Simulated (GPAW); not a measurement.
An input for GPAW 26.7.0 (Bi2SO2 (Pnnm)):

```python
import json
import numpy as np
from gpaw.mpi import world
from gpaw.response.g0w0 import G0W0

gw = G0W0('full.gpw',
    filename='gw',
    kpts=[0, 6],
    bands=(46, 50),
    ecut=39,
    nbands=98,
    integrate_gamma='WS',
    ppa=True,
    xc='rALDA',
    fxc_mode='GWG')
gw.calculate()
res = {mode: {k: v for k, v in r.items() if k != 'sigma_eskwn'}
       for mode, r in gw.all_results.items()}

if world.rank == 0:
    with open('result.json', 'w') as f:
        json.dump(res, f, default=lambda x: x.tolist())
```

```sh
mpirun -n 4 gpaw python run.py
```

The stored states that it reads are on a 4×1×4 mesh. It takes space group Pnnm (No. 58, orthorhombic). The conventional cell has a = 3.877 Å, b = 11.964 Å, c = 3.843 Å, α = 90.00°, β = 90.00°, γ = 90.00°. Nearest to Bi lie 4 O at 2.24 to 2.38 Å and 2 S at 3.05 Å. Nearest to S lie 4 Bi at 3.05 Å. Nearest to O lie 4 Bi at 2.24 to 2.38 Å. Farther neighbours and most contacts between anions are not listed.

Question: How long will it take on 4 MPI ranks of Intel Xeon 6975P-C (Granite Rapids), shared host, and how much memory?

It took 6 min; on shared hardware allow 3 min to 12 min. Peak host memory was 6.4 GiB.

The screening grows as filled bands × empty bands × pairs of k points, times the square of the screening basis for the matrix.

[Paths, hosts, dates, memory and timing lines, banners, echoed tables and standing remarks are left out of the program output.]

[Logs are printed without paths, hosts, clocks, repeated set-up lines and the standing remarks that a program may print on its own settings, such as how far it seeks lower states.]

[Runs of the session that timed out or met a known fault of the program may be left out.]

[Hosts, paths, dates, database ids (printed as entryN), source tags and the programs' standing remarks are cut or masked in the printed files.]
